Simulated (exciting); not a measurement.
## O K-edge absorption of LiLuO2, all-electron BSE

Aim: the O K absorption edge of LiLuO2 with the electron–hole interaction treated explicitly, and what each term of the kernel does.

Main program and level: exciting sodium; X-ray absorption, core-level Bethe-Salpeter equation, exchange and statically screened direct term, Tamm-Dancoff, all-electron LAPW+lo LDA.

## Step 1: Starting point

Symmetry: I4_1/amd, No. 141, tetragonal system. Conventional cell: a = 4.310 Å, b = 4.310 Å, c = 9.956 Å, α = 90.00°, β = 90.00°, γ = 90.00°. Nearest to Lu lie 6 O at 2.17 to 2.23 Å. O has 2 Li at 2.17 Å and 3 Lu at 2.17 to 2.23 Å nearest. Li has 4 O at 2.17 Å nearest. Farther neighbours and most contacts between anions are not listed.

Coordinates:

```cif
data_structure
_symmetry_space_group_name_H-M 'P 1'
_symmetry_Int_Tables_number 1
_cell_length_a 5.8367
_cell_length_b 5.8367
_cell_length_c 5.8367
_cell_angle_alpha 136.670
_cell_angle_beta 136.670
_cell_angle_gamma 62.947
_cell_volume 92.46
loop_
_atom_site_label
_atom_site_type_symbol
_atom_site_fract_x
_atom_site_fract_y
_atom_site_fract_z
_atom_site_occupancy
Lu1 Lu 0.75000 0.25000 0.50000 1
Lu2 Lu 0.00000 0.00000 0.00000 1
O3 O 0.97388 0.47388 0.50000 1
O4 O 0.52612 0.02612 0.50000 1
O5 O 0.22388 0.22388 0.00000 1
O6 O 0.77612 0.77612 0.00000 1
Li7 Li 0.50000 0.50000 0.00000 1
Li8 Li 0.25000 0.75000 0.50000 1
```

Differences between curves are given as r.m.s. difference over r.m.s. height.

## Step 2: Ground state

The species files are the program's own, with muffin-tin radii set in the input.

File input.xml:

```
<input>
  <title>LiLuO2</title>
  <structure speciespath="." autormt="false" epslat="1.0e-5">
    <crystal>
      <basevect>-4.0719960822 4.0719960822 9.4070864287</basevect>
      <basevect>4.0719960822 -4.0719960822 9.4070864287</basevect>
      <basevect>4.0719960822 4.0719960822 -9.4070864287</basevect>
    </crystal>
    <species speciesfile="Lu.xml" rmt="2.240">
      <atom coord="0.7500000000 0.2500000000 0.5000000000"/>
      <atom coord="0.0000000000 0.0000000000 0.0000000000"/>
    </species>
    <species speciesfile="O.xml" rmt="1.738">
      <atom coord="0.9738813000 0.4738813000 0.5000000000"/>
      <atom coord="0.5261187000 0.0261187000 0.5000000000"/>
      <atom coord="0.2238813000 0.2238813000 0.0000000000"/>
      <atom coord="0.7761187000 0.7761187000 0.0000000000"/>
    </species>
    <species speciesfile="Li.xml" rmt="2.240">
      <atom coord="0.5000000000 0.5000000000 0.0000000000"/>
      <atom coord="0.2500000000 0.7500000000 0.5000000000"/>
    </species>
  </structure>
  <groundstate do="fromscratch" xctype="LDA_PW" ngridk="3 3 5" rgkmax="6.5" gmaxvr="14" nempty="8" swidth="0.001" maxscl="100" epsengy="1e-5"/>
</input>
```

Command:

```sh
> OMP_NUM_THREADS=1 mpirun -n 4 exciting
```

Numbers of over 12 decimals in the logs are rounded to 6 here.

The log of the run:

```text
EXCITING SODIUM started
********************************************************************************
* Ground-state run starting from atomic densities                              *
********************************************************************************
+ Starting initialization                                                      +
[... lattice and species ...]
 Spin treatment                             :    spin-unpolarised
 Number of Bravais lattice symmetries       :      16
[...]
valence-band maximum at    1      0.0000  0.0000  0.0000
     conduction-band minimum at    1      0.0000  0.0000  0.0000
+ Self-consistent loop stopped                                                 +
 STATE.OUT is written
********************************************************************************
* Groundstate module stopped                                                   *
********************************************************************************
 Total time spent (seconds)                 :        79.27
| EXCITING SODIUM stopped                                                      =
[key lines of the parts left out:]
Total energy                               :    -29459.29414542
Fermi energy                               :         0.24030144
```

Wall time 81 s (4 MPI ranks of Arm Neoverse V1, shared host).

The mesh shows a gap of 3.98 eV. Core levels (Dirac, from the valence top):

| atom | level | energy (eV) |
| --- | --- | --- |
| Lu | 3s1/2 | -2424.8 |
| Lu | 3p1/2 | -2209.4 |
| Lu | 3p3/2 | -1971.4 |
| Lu | 3d3/2 | -1604.8 |
| Lu | 3d5/2 | -1552.8 |
| Lu | 4s1/2 | -475.6 |
| Lu | 4p1/2 | -388.0 |
| Lu | 4p3/2 | -333.6 |
| Lu | 4d3/2 | -189.2 |
| Lu | 4d5/2 | -179.3 |
| O | 1s1/2 | -500.1 |

## Step 3: A richer basis for the empty states

Each species file gets more local orbitals, built from u and its energy derivative at 0.15 Ha and u at 0.9 Ha.

input.xml is that of step 2.

File SPECIES.xml, added lines:

```
<lo l="L">  <!-- L = 0, 1, 2, and 3 from Cs on -->
  <wf matchingOrder="0" trialEnergy="0.1500" searchE="false"/>
  <wf matchingOrder="1" trialEnergy="0.1500" searchE="false"/>
  <wf matchingOrder="0" trialEnergy="0.9000" searchE="false"/>
</lo>
```

Command:

```sh
> OMP_NUM_THREADS=1 mpirun -n 4 exciting
```

The log of the run:

```text
EXCITING SODIUM started
********************************************************************************
* Ground-state run starting from atomic densities                              *
********************************************************************************
+ Starting initialization                                                      +
[... lattice and species ...]
 Spin treatment                             :    spin-unpolarised
 Number of Bravais lattice symmetries       :      16
[...]
valence-band maximum at    1      0.0000  0.0000  0.0000
     conduction-band minimum at    1      0.0000  0.0000  0.0000
+ Self-consistent loop stopped                                                 +
 STATE.OUT is written
********************************************************************************
* Groundstate module stopped                                                   *
********************************************************************************
 Total time spent (seconds)                 :        91.37
| EXCITING SODIUM stopped                                                      =
[key lines of the parts left out:]
Total energy                               :    -29459.29722318
Fermi energy                               :         0.24045100
```

It took 93 s on 4 MPI ranks.

Against the first ground state the total energy moves by -10 meV an atom and the gap by -0.02 eV.

## Step 4: Screening, kernels and BSE for O atom 3

The absorber has 1 Li at 2.17 Å, 1 Lu at 2.17 Å, 1 Li at 2.17 Å, 1 Lu at 2.17 Å, 1 Lu at 2.23 Å and 1 Li at 2.75 Å (distorted octahedral, site symmetry 2mm).

input.xml: that of step 3 with these lines changed.

```diff
@@ -23,3 +23,20 @@
   </structure>
-  <groundstate do="fromscratch" xctype="LDA_PW" ngridk="3 3 5" rgkmax="6.5" gmaxvr="14" nempty="8" swidth="0.001" maxscl="100" epsengy="1e-5"/>
+  <groundstate do="skip" xctype="LDA_PW" ngridk="3 3 5" rgkmax="6.5" gmaxvr="14" nempty="8" swidth="0.001" maxscl="100" epsengy="1e-5"/>
+  <xs xstype="BSE" ngridk="3 3 4" ngridq="3 3 4" vkloff="0.097 0.273 0.493" rgkmax="6.5" nempty="46" gqmax="3" lmaxapwwf="5" lmaxemat="2" broad="0.01654" tevout="true">
+    <energywindow intv="18.081 19.698" points="439"/>
+    <screening screentype="full" nempty="71"/>
+    <BSE xas="true" xasspecies="2" xasatom="1" xasedge="K" bsetype="singlet" nstlxas="1 42"/>
+    <qpointset>
+      <qpoint>0 0 0</qpoint>
+    </qpointset>
+    <plan>
+      <doonly task="xsgeneigvec"/>
+      <doonly task="writepmatxs"/>
+      <doonly task="scrgeneigvec"/>
+      <doonly task="scrwritepmat"/>
+      <doonly task="screen"/>
+      <doonly task="scrcoulint"/>
+      <doonly task="exccoulint"/>
+    </plan>
+  </xs>
 </input>
```

File input.xml for the last start (plan only):

```
  <plan>
    <doonly task="bse"/>
  </plan>
```

Command:

```sh
> OMP_NUM_THREADS=1 mpirun -n 4 exciting
> OMP_NUM_THREADS=4 exciting
```

The log of the run:

```text
| EXCITING SODIUM started for task xsgeneigvec ( 301)                          =
One-shot GS runs for BSE calculations
One-shot GS runs for k+qmt/2 grids
Info(xsgeneigvec): Generating eigenvectors for Q-point      1
Info(xsgeneigvec): Generation of eigenvectors finished
| EXCITING SODIUM started for task writepmatxs ( 320)                          =
Info(writepmatxs): Momentum matrix elements finished
| EXCITING SODIUM started for task scrgeneigvec ( 401)                         =
One-shot GS runs for BSE calculations
One-shot GS runs for k+qmt/2 grids
[...]
Info(setup_bse_block): Setting up RR part of hamiltonian
Info(setup_bse_block): Singlet spin state
Info(bse): Diagonalizing RR Hamiltonian (TDA)
Info(bse): Invoking Lapack routine ZHEEVR
      3024 eigen solutions found in the interval:
         i1=       1 i2=    3024
Info(bse): Writing excition energies and oscillator strengths to text file.
Info(makespectrum_dist): Making spectrum using formula for coupling with time reversed AR basis.
Info(makespectrum_dist): Using formalism for vanishing momentum transfer.
Info(writederived): Writing quantities derived from the macroscopic dielectric function.
Info(bselauncher): Spectrum finished for iqmt=  1
Info(bselauncher): All done for BSE type singlet
```

Wall time 44 min (4 MPI ranks).

Wall time by task: xsgeneigvec 17 s, writepmatxs 9.6 s, scrgeneigvec 13 s, scrwritepmat 7.7 s, screen 20 min, scrcoulint 15 min, exccoulint 7.4 min, bse 17 s.

The O K spectrum of O atom 3 (energy from the Kohn–Sham onset, core level to the lowest empty state found on the meshes used, 504.01 eV; the ground-state mesh sets it, and the shifted mesh has its lowest transition 0.22 eV above it; Im ε scaled to the maximum of the singlet run; cut below the end of the band set):

| E (eV) | isotropic | ε ⊥ c | ε ∥ c |
| --- | --- | --- | --- |
| -4.0 | 0.02 | 0.02 | 0.02 |
| -3.5 | 0.03 | 0.03 | 0.03 |
| -3.0 | 0.04 | 0.03 | 0.04 |
| -2.5 | 0.05 | 0.05 | 0.06 |
| -2.0 | 0.08 | 0.07 | 0.09 |
| -1.5 | 0.14 | 0.12 | 0.16 |
| -1.0 | 0.30 | 0.27 | 0.36 |
| -0.5 | 0.79 | 0.72 | 0.93 |
| 0.0 | 0.88 | 0.76 | 1.12 |
| 0.5 | 0.52 | 0.52 | 0.53 |
| 1.0 | 0.37 | 0.39 | 0.33 |
| 1.5 | 0.29 | 0.30 | 0.28 |
| 2.0 | 0.27 | 0.27 | 0.27 |
| 2.5 | 0.24 | 0.24 | 0.24 |
| 3.0 | 0.23 | 0.22 | 0.23 |
| 3.5 | 0.23 | 0.23 | 0.24 |
| 4.0 | 0.26 | 0.25 | 0.28 |
| 4.5 | 0.34 | 0.31 | 0.39 |
| 5.0 | 0.46 | 0.44 | 0.50 |
| 5.5 | 0.53 | 0.59 | 0.41 |
| 6.0 | 0.42 | 0.48 | 0.29 |
| 6.5 | 0.29 | 0.33 | 0.21 |
| 7.0 | 0.24 | 0.28 | 0.17 |
| 7.5 | 0.23 | 0.28 | 0.15 |
| 8.0 | 0.24 | 0.29 | 0.14 |
| 8.5 | 0.22 | 0.26 | 0.13 |
| 9.0 | 0.16 | 0.18 | 0.12 |
| 9.5 | 0.13 | 0.15 | 0.11 |
| 10.0 | 0.12 | 0.13 | 0.12 |
| 10.5 | 0.11 | 0.11 | 0.10 |
| 11.0 | 0.10 | 0.10 | 0.09 |
| 11.5 | 0.10 | 0.10 | 0.10 |
| 12.0 | 0.09 | 0.09 | 0.09 |
| 12.5 | 0.08 | 0.08 | 0.08 |
| 13.0 | 0.09 | 0.08 | 0.10 |
| 13.5 | 0.08 | 0.08 | 0.10 |
| 14.0 | 0.08 | 0.06 | 0.11 |
| 14.5 | 0.08 | 0.07 | 0.09 |
| 15.0 | 0.08 | 0.07 | 0.08 |
| 15.5 | 0.08 | 0.08 | 0.09 |
| 16.0 | 0.08 | 0.07 | 0.09 |
| 16.5 | 0.07 | 0.06 | 0.09 |
| 17.0 | 0.07 | 0.06 | 0.09 |
| 17.5 | 0.08 | 0.06 | 0.11 |
| 18.0 | 0.08 | 0.06 | 0.12 |
| 18.5 | 0.08 | 0.06 | 0.12 |
| 19.0 | 0.07 | 0.05 | 0.10 |
| 19.5 | 0.07 | 0.06 | 0.10 |
| 20.0 | 0.08 | 0.06 | 0.12 |
| 20.5 | 0.10 | 0.07 | 0.15 |
| 21.0 | 0.11 | 0.09 | 0.14 |

Maxima (height): -0.3 eV (1.00) and 5.5 eV (0.53).

The Hamiltonian has 3024 rows. The lowest groups of eigenvalues and the brightest ones, on the scale above (the program counts from the shifted mesh's onset, 0.22 eV higher). Core spinors bring spin-forbidden partners, so dark means forbidden by spin or by symmetry, and the shifted mesh splits states that symmetry would keep together:

| energy (eV) | states within 10 meV | relative strength |
| --- | --- | --- |
| -0.573 | 2 | 0.11 |
| -0.362 | 1 | dark |
| -0.313 | 2 | 1.00 |
| -0.292 | 1 | 0.32 |
| -0.250 | 1 | dark |
| -0.204 | 1 | 0.94 |
| -0.001 | 2 | 0.14 |
| 0.183 | 1 | 0.29 |
| 4.926 | 3 | 0.11 |
| 5.672 | 2 | 0.12 |

## Step 5: Independent particles

input.xml: that of step 4 with these lines changed.

```diff
@@ -27,3 +27,3 @@
     <screening screentype="full" nempty="71"/>
-    <BSE xas="true" xasspecies="2" xasatom="1" xasedge="K" bsetype="singlet" nstlxas="1 42"/>
+    <BSE xas="true" xasspecies="2" xasatom="1" xasedge="K" bsetype="IP" nstlxas="1 42"/>
     <qpointset>
@@ -32,9 +32,3 @@
     <plan>
-      <doonly task="xsgeneigvec"/>
-      <doonly task="writepmatxs"/>
-      <doonly task="scrgeneigvec"/>
-      <doonly task="scrwritepmat"/>
-      <doonly task="screen"/>
-      <doonly task="scrcoulint"/>
-      <doonly task="exccoulint"/>
+      <doonly task="bse"/>
     </plan>
```

Command:

```sh
> OMP_NUM_THREADS=4 exciting
```

The log of the run:

```text
| EXCITING SODIUM started for task bse ( 445)                                  =
Info(bselauncher): Init time:    1.455332
Info(bselauncher): Setting up and diagonalizing BSE Hamiltonian.
Info(bselauncher): Using momentum transfer vectors from list :   1 to  1
Info(bselauncher): Distributing qmt-points over   1 processes.
Info(bselauncher): BSE type: IP
Info(bselauncher): Momentum transfer list index: iqmt=  1
Info(bselauncher): Momentum transfer: vqmtl=   0.000   0.000   0.000
Info(bse): Inspecting occupations...
Info(setranges_modxs): Number of non-reduced k-points:       36
[...]
highest unoccupied state:  82
  Opening gap with a scissor of:      0.000/H      0.000/eV
Info(select_transitions): Number of participating transitions:    3024
Info(bse): Selecting transitions...
Info(bse):bsegap (eV):   504.230222
Info(bse): IP requested, nothing much to do
Info(bse): Writing excition energies and oscillator strengths to text file.
Info(makespectrum_dist): Making spectrum using formula for coupling with time reversed AR basis.
Info(makespectrum_dist): Using formalism for vanishing momentum transfer.
Info(writederived): Writing quantities derived from the macroscopic dielectric function.
Info(bselauncher): Spectrum finished for iqmt=  1
Info(bselauncher): All done for BSE type IP
```

Elapsed: 3 s, on 4 threads.

Maxima (height): 1.9 eV (0.37), 3.0 eV (0.38), 7.4 eV (0.46), 9.3 eV (0.42) and 13.8 eV (0.15); 1 lower ones aren't listed. The spectrum differs from the singlet run by 81 % r.m.s. Moving the earlier curve by +2.5 eV leaves 41 %. The highest maximum lies at 7.4 eV (0.46), against -0.3 eV (1.00).

## Step 6: Exchange alone

input.xml: that of step 5 with these lines changed.

```diff
@@ -27,3 +27,3 @@
     <screening screentype="full" nempty="71"/>
-    <BSE xas="true" xasspecies="2" xasatom="1" xasedge="K" bsetype="IP" nstlxas="1 42"/>
+    <BSE xas="true" xasspecies="2" xasatom="1" xasedge="K" bsetype="RPA" nstlxas="1 42"/>
     <qpointset>
```

Command:

```sh
> OMP_NUM_THREADS=4 exciting
```

The log of the run:

```text
| EXCITING SODIUM started for task bse ( 445)                                  =
Info(bselauncher): Init time:    1.461029
Info(bselauncher): Setting up and diagonalizing BSE Hamiltonian.
Info(bselauncher): Using momentum transfer vectors from list :   1 to  1
Info(bselauncher): Distributing qmt-points over   1 processes.
Info(bselauncher): BSE type: RPA
Info(bselauncher): Momentum transfer list index: iqmt=  1
Info(bselauncher): Momentum transfer: vqmtl=   0.000   0.000   0.000
Info(bse): Inspecting occupations...
Info(setranges_modxs): Number of non-reduced k-points:       36
[...]
Info(setup_bse_block): Setting up RR part of hamiltonian
Info(setup_bse_block): Using RPA approximation
Info(bse): Diagonalizing RR Hamiltonian (TDA)
Info(bse): Invoking Lapack routine ZHEEVR
      3024 eigen solutions found in the interval:
         i1=       1 i2=    3024
Info(bse): Writing excition energies and oscillator strengths to text file.
Info(makespectrum_dist): Making spectrum using formula for coupling with time reversed AR basis.
Info(makespectrum_dist): Using formalism for vanishing momentum transfer.
Info(writederived): Writing quantities derived from the macroscopic dielectric function.
Info(bselauncher): Spectrum finished for iqmt=  1
Info(bselauncher): All done for BSE type RPA
```

It took 20 s on 4 threads.

Maxima (height): 1.9 eV (0.35), 3.1 eV (0.37), 7.4 eV (0.45), 9.4 eV (0.43) and 13.8 eV (0.15); 1 lower ones aren't listed. Against the independent-particle run the r.m.s. difference is 3 %.

## Step 7: Broadening

Changed against the first singlet run: half width (eV) from 0.45 to 1.35.

input.xml: that of step 6 with these lines changed.

```diff
@@ -24,6 +24,6 @@
   <groundstate do="skip" xctype="LDA_PW" ngridk="3 3 5" rgkmax="6.5" gmaxvr="14" nempty="8" swidth="0.001" maxscl="100" epsengy="1e-5"/>
-  <xs xstype="BSE" ngridk="3 3 4" ngridq="3 3 4" vkloff="0.097 0.273 0.493" rgkmax="6.5" nempty="46" gqmax="3" lmaxapwwf="5" lmaxemat="2" broad="0.01654" tevout="true">
+  <xs xstype="BSE" ngridk="3 3 4" ngridq="3 3 4" vkloff="0.097 0.273 0.493" rgkmax="6.5" nempty="46" gqmax="3" lmaxapwwf="5" lmaxemat="2" broad="0.04961" tevout="true">
     <energywindow intv="18.081 19.698" points="439"/>
     <screening screentype="full" nempty="71"/>
-    <BSE xas="true" xasspecies="2" xasatom="1" xasedge="K" bsetype="RPA" nstlxas="1 42"/>
+    <BSE xas="true" xasspecies="2" xasatom="1" xasedge="K" bsetype="singlet" nstlxas="1 42"/>
     <qpointset>
```

Command:

```sh
> OMP_NUM_THREADS=4 exciting
```

The log of the run:

```text
| EXCITING SODIUM started for task bse ( 445)                                  =
Info(bselauncher): Init time:    1.463448
Info(bselauncher): Setting up and diagonalizing BSE Hamiltonian.
Info(bselauncher): Using momentum transfer vectors from list :   1 to  1
Info(bselauncher): Distributing qmt-points over   1 processes.
Info(bselauncher): BSE type: singlet
Info(bselauncher): Momentum transfer list index: iqmt=  1
Info(bselauncher): Momentum transfer: vqmtl=   0.000   0.000   0.000
Info(bse): Inspecting occupations...
[...]
Info(setup_bse_block): Setting up RR part of hamiltonian
Info(setup_bse_block): Singlet spin state
Info(bse): Diagonalizing RR Hamiltonian (TDA)
Info(bse): Invoking Lapack routine ZHEEVR
      3024 eigen solutions found in the interval:
         i1=       1 i2=    3024
Info(bse): Writing excition energies and oscillator strengths to text file.
Info(makespectrum_dist): Making spectrum using formula for coupling with time reversed AR basis.
Info(makespectrum_dist): Using formalism for vanishing momentum transfer.
Info(writederived): Writing quantities derived from the macroscopic dielectric function.
Info(bselauncher): Spectrum finished for iqmt=  1
Info(bselauncher): All done for BSE type singlet
```

Wall time 18 s (4 threads).

Against the singlet run the r.m.s. difference is 36 %. The highest maximum lies at -0.1 eV (0.45), against -0.3 eV (1.00). Only the width of each line changes; the area stays. A table step wider than the lines misses their tops.

| E (eV) | first run | this run |
| --- | --- | --- |
| -10.0 | 0.00 | 0.01 |
| -9.0 | 0.01 | 0.02 |
| -8.0 | 0.01 | 0.02 |
| -7.0 | 0.01 | 0.02 |
| -6.0 | 0.01 | 0.03 |
| -5.0 | 0.01 | 0.04 |
| -4.0 | 0.02 | 0.06 |
| -3.0 | 0.04 | 0.09 |
| -2.0 | 0.08 | 0.17 |
| -1.0 | 0.30 | 0.32 |
| 0.0 | 0.88 | 0.45 |
| 1.0 | 0.37 | 0.37 |
| 2.0 | 0.27 | 0.29 |
| 3.0 | 0.23 | 0.27 |
| 4.0 | 0.26 | 0.29 |
| 5.0 | 0.46 | 0.34 |
| 6.0 | 0.42 | 0.32 |
| 7.0 | 0.24 | 0.26 |
| 8.0 | 0.24 | 0.22 |
| 9.0 | 0.16 | 0.17 |
| 10.0 | 0.12 | 0.14 |
| 11.0 | 0.10 | 0.12 |
| 12.0 | 0.09 | 0.10 |
| 13.0 | 0.09 | 0.09 |
| 14.0 | 0.08 | 0.09 |
| 15.0 | 0.08 | 0.08 |
| 16.0 | 0.08 | 0.08 |
| 17.0 | 0.07 | 0.08 |
| 18.0 | 0.08 | 0.08 |
| 19.0 | 0.07 | 0.08 |
| 20.0 | 0.08 | 0.08 |
| 21.0 | 0.11 | 0.09 |

[end of part 1 of 2]

[Banner, clock and machine lines of the logs are left out without a mark of their own.]

[Logs are printed without paths, hosts, clocks, repeated set-up lines and the standing remarks that a program may print on its own settings, such as how far it seeks lower states.]

[Hosts, paths, dates, database ids (printed as entryN), source tags and the programs' standing remarks are cut or masked in the printed files.]
